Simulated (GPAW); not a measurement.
# Angle-resolved view of monolayer Al2ZnS4, part 5 of 5

Wanted: the bands by layer, the work function or ionisation potential, and valence spectra of monolayer Al2ZnS4.

GPAW 26.7.0; DFT, PBEsol, PAW datasets of GPAW, plane waves, scalar-relativistic.

So far, work function, upper face (eV): step 3 (relaxation) 3.34; step 4 (bands by layer) 3.23. Also gap on the k-mesh (eV): step 2 (the crystal that the slab is cut from) 0.364.

### Step 6. Another try

In this try the input is made faulty on purpose, to show what that does.

This step: DFT, PBEsol, PAW datasets of GPAW, plane waves, scalar-relativistic; changed: kpts = [1, 1, 1] (GPAW 26.7.0).

File run.py:

```python
import json
import numpy as np
from ase import Atoms
from ase.parallel import paropen
from gpaw import GPAW, PW, FermiDirac, Mixer, MixerDif, setup_paths

setup_paths.insert(0, '.')
atoms = Atoms(['S', 'Al', 'S', 'Al', 'S', 'Zn', 'S'],
              cell=[[3.684874, 0.0, 0.0], [-1.842437, 3.191194, 0.0], [0.0, 0.0, 23.997147]],
              scaled_positions=[[-0.0, -1e-06, 0.687702], [0.666667, 0.333334, 0.648962], [0.666666, 0.333333, 0.556913], [0.333333, 0.666666, 0.497536], [0.0, 0.0, 0.451465], [0.0, -0.0, 0.340672], [0.666667, 0.333333, 0.315495]],
              pbc=(True, True, False))
params = dict(mode=PW(420),
              xc='PBEsol',
              kpts={'size': (1, 1, 1), 'gamma': True},
              occupations=FermiDirac(0.02),
              nbands=-9,
              maxiter=60,
              txt='gs.txt',
              mixer=Mixer(0.05, 8, 80),
              poissonsolver={'dipolelayer': 'xy'})
atoms.calc = calc = GPAW(**params)
atoms.get_potential_energy()
ef = calc.get_fermi_level()
nk, ns = len(calc.get_ibz_k_points()), calc.get_number_of_spins()
out = dict(free=atoms.get_potential_energy(force_consistent=True), ef=ef, nel=calc.get_number_of_electrons(), cell=atoms.cell[:], frac=atoms.get_scaled_positions(wrap=False),
           eig=[[calc.get_eigenvalues(k, s) for k in range(nk)] for s in range(ns)], forces=atoms.get_forces(apply_constraint=False))
out['v'] = calc.get_electrostatic_potential().mean(axis=(0, 1))
dos = calc.dos(shift_fermi_level=False)
e = ef + np.arange(-30, 12, 0.05)
out['e'], out['dos'] = e - ef, dos.raw_dos(e, width=0.12)
with paropen('out.json', 'w') as f:
    json.dump(out, f, default=lambda a: a.tolist())
```

The run is started by

```
$ gpaw-setup -f PBEsol S > setup.log
$ gpaw-setup -f PBEsol Al > setup.log
$ gpaw-setup -f PBEsol Zn > setup.log
$ OMP_NUM_THREADS=1 mpirun -n 4 gpaw python run.py > run.log
```

The log of the run:

```text
__  _  _
 | _ |_)|_||  |
 |__||  | ||/\| - 26.7.0

units:  Angstrom and eV
cores:  4
OpenMP: True

Versions:

Paths:

Git-hashes:

OMP_NUM_THREADS: 1

Environment variables:
  GPAW_CPUPY:          False
  GPAW_DEBUG:          False
  GPAW_MPI_BACKEND:    cgpaw
  GPAW_MPI_OPTIONS:    None
  GPAW_NO_C_EXTENSION: False
  GPAW_NO_GPU_MPI:     False
  GPAW_TRACE:          False
  GPAW_USE_GPUS:       False

Input parameters:
  mode=PW(ecut=420.0),
  kpts=MonkhorstPack(size=(1, 1, 1), gamma=True),
  maxiter=60,
  mixer=Pulay(name='pulay', nmaxold=8, beta=0.05, weight=80, sigma=0.015, g_ss=None),
  nbands=-9,
  occupations=Occupations(name='fermi-dirac', width=0.02, fixmagmom=False),
  poissonsolver=PoissonSolver(dipolelayer='xy'),
  xc=XC(name='PBEsol')

Diagonalizing LCAO Hamiltonian
Converting LCAO to pw mode

       S
            Al

            S
        Al

       S

       Zn
            S

Atoms  # Å, Bohr magnetons
|   | symbol |        x |         y |         z |    initial magnetic moments |
|---|--------|----------|-----------|-----------|-----------------------------|
| 0 |      S | 0.000002 | -0.000003 | 16.502886 | ( 0.0000,  0.0000,  0.0000) |
| 1 |     Al | 1.842437 |  1.063733 | 15.573237 | ( 0.0000,  0.0000,  0.0000) |
| 2 |      S | 1.842435 |  1.063730 | 13.364323 | ( 0.0000,  0.0000,  0.0000) |
| 3 |     Al | 0.000000 |  2.127461 | 11.939445 | ( 0.0000,  0.0000,  0.0000) |
| 4 |      S | 0.000000 |  0.000000 | 10.833872 | ( 0.0000,  0.0000,  0.0000) |
| 5 |     Zn | 0.000000 |  0.000000 |  8.175156 | ( 0.0000,  0.0000,  0.0000) |
| 6 |      S | 1.842439 |  1.063730 |  7.570980 | ( 0.0000,  0.0000,  0.0000) |

Unit cell  # Å
| periodic |         x |        y |         z |   lengths |     angles |
|----------|-----------|----------|-----------|-----------|------------|
|      yes |  3.684874 | 0.000000 |  0.000000 |  3.684874 |  90.000000 |
|      yes | -1.842437 | 3.191194 |  0.000000 |  3.684874 |  90.000000 |
|       no |  0.000000 | 0.000000 | 23.997147 | 23.997147 | 120.000004 |

Number of symmetries: 1
Symmetry operations  # r_c * U_cc + t_c -> r_c
|   | kind |            matrix            |
|---|------|------------------------------|
| 0 |  E   |  1, 0, 0,  0, 1, 0,  0, 0, 1 |

BZ-sampling:
  Number of BZ points: 1
  Number of IBZ points: 1

  Monkhorst-Pack size: [1, 1, 1]
  Monkhorst-Pack shift: [0, 0, 0]

K-points  # in reciprocal-cell coordinates
|   |                                coordinates |     weight |
|---|--------------------------------------------|------------|
| 0 | (  0.00000000,   0.00000000,   0.00000000) | 1.00000000 |

Plane wave coefficients: 2759
Cutoff: 420.0 eV

Spin-components: 1 (collinear spins)
Bands:           30
Projectors:      36
Spin-degeneracy: 2
Datatype:        float64

  Storage: CPU
  Wave functions: 1_324_320 bytes (331_080 per core)
  Projectors: 1_412_608 bytes (353_152 per core)

Parallelization:
  kpt:    1
[...]
|    d |        |       0.000 |    0.900 |

    Using partial waves for S as LCAO basis

  Al:
    name:    Aluminium
    Z:       13.0
    valence: 3
    core:    10
    charge:  0.0  # [|e|]
    compensation charges:
      type: gauss
      rc: 0.34  # [Å]
      lmax: 2
    cutoffs:
      filter: 1.91  # [Å]
      core: 2.36  # [Å]
    projectors
    | kind |    occ | energy [eV] | rcut [Å] |
    |------|--------|-------------|----------|
    |   3s |  2.000 |      -7.715 |    1.085 |
    |   3p |  1.000 |      -2.689 |    1.085 |
    |    s |        |      19.497 |    1.085 |
    |    p |        |      24.522 |    1.085 |
    |    d |        |       0.000 |    1.085 |

    Using partial waves for Al as LCAO basis

  Zn:
    name:    Zinc
    Z:       30.0
    valence: 12
    core:    18
    charge:  0.0  # [|e|]
    compensation charges:
      type: gauss
      rc: 0.37  # [Å]
      lmax: 2
    cutoffs:
      filter: 2.14  # [Å]
      core: 2.28  # [Å]
    projectors
    | kind |    occ | energy [eV] | rcut [Å] |
    |------|--------|-------------|----------|
    |   4s |  2.000 |      -5.996 |    1.286 |
    |   4p |  0.000 |      -1.076 |    1.270 |
    |   3d | 10.000 |     -10.170 |    1.180 |
    |    s |        |      21.215 |    1.286 |
    |    p |        |      26.135 |    1.270 |
    |    d |        |      17.041 |    1.180 |

    Using partial waves for Zn as LCAO basis

Reference energy: -105363.798383  # eV

eigensolver:
  PPCG
  Converge bands: occupied
  niter=2

density mixing:
  Pulay-Mixer
  Linear mixing parameters: 0.05
  Old densities: 8
  Fourier metric: weight=80, sigma=0.015

occupation numbers:
  Fermi-Dirac:
    width: 0.0200  # eV

<gpaw.new.pw.poisson.DipoleLayerPWPoissonSolver object at 0x5502a7e4fc80>
xc functional:
  name: PBEsol with 2 nearest neighbor stencil

Initialization done in: 0.863 s

convergence criteria:
- Maximum [total energy] change in last 3 cyles: 0.0005 eV / valence electron
- Maximum integral of absolute [dens]ity change: 0.0001 electrons / valence electron
- Maximum integral of absolute [eigenst]ate change: 4e-08 eV^2 / valence electron
maximum number of iterations: 60

SCF iterations
|iter     |     time |      energy | eigst |  dens |
|---------|----------|-------------|-------|-------|
|iter:   1|       0s |  -13.505714 | +0.24 |       |
|iter:   2|       0s |  -13.015288 | -0.82 | -0.78 |
|iter:   3|       0s |  -12.377663 | -1.77 | -0.80 |
|iter:   4|       1s |  -25.391025 | -0.89 | -0.83 |
[...]
|iter:  30|       5s |  -10.262147c| -4.69 | -2.09 |
|iter:  31|       5s |  -10.252694c| -5.20 | -2.07 |
|iter:  32|       5s |  -10.267884c| -4.66 | -2.06 |
[...]
|iter:  45|       7s |  -10.119501 | -4.60 | -1.30 |
|iter:  46|       7s |  -10.120257 | -5.09 | -1.66 |
[...]
|iter:  59|      10s |  -10.125935c| -4.86 | -2.62 |
|iter:  60|      10s |  -10.126564c| -6.66 | -3.29 |

rank=3 L31:     raise KohnShamConvergenceError
rank=3 L32: gpaw.KohnShamConvergenceError
rank=1 L31:     raise KohnShamConvergenceError
rank=1 L32: gpaw.KohnShamConvergenceError
rank=0 L31:     raise KohnShamConvergenceError
rank=0 L32: gpaw.KohnShamConvergenceError
rank=2 L31:     raise KohnShamConvergenceError
rank=2 L32: gpaw.KohnShamConvergenceError
GPAW CLEANUP (node 1): <class 'gpaw.KohnShamConvergenceError'> occurred.  Calling MPI_Abort!
GPAW CLEANUP (node 2): <class 'gpaw.KohnShamConvergenceError'> occurred.  Calling MPI_Abort!
GPAW CLEANUP (node 3): <class 'gpaw.KohnShamConvergenceErr
```

Elapsed: 22 s, on 4 MPI ranks of Arm Neoverse V2, shared host.

The run stopped without converging, so none of its numbers is a property of the system.

The fault put into the input: one k-point for a small cell (kpts = [1, 1, 1]).

### Step 7. Outcome

| Quantity | Value |
| --- | --- |
| work function | 3.23 eV (other face 6.56 eV) |

In words: The Fermi level of monolayer Al2ZnS4 lies 3.23 eV (other face 6.56 eV) below the vacuum. The structure comes from a computed Materials Project entry, not from a measurement. The k-mesh is coarse for a metal, so the DOS at the Fermi level and fine peaks carry mesh artefacts. The in-plane lattice is the parent's, not this functional's own. Small or evenly spaced maxima in the DOS and spectra can be ripples of the k-mesh.

[Logs are printed without paths, hosts, clocks, repeated set-up lines and the standing remarks that a program may print on its own settings, such as how far it seeks lower states.]

[Hosts, paths, dates, database ids (printed as entryN), source tags and the programs' standing remarks are cut or masked in the printed files.]

[Maps of the electrostatic potential energy from the unnamed code leave out the sawtooth potential of an applied field or a dipole correction, so their vacuum need not be flat; work functions include it.]
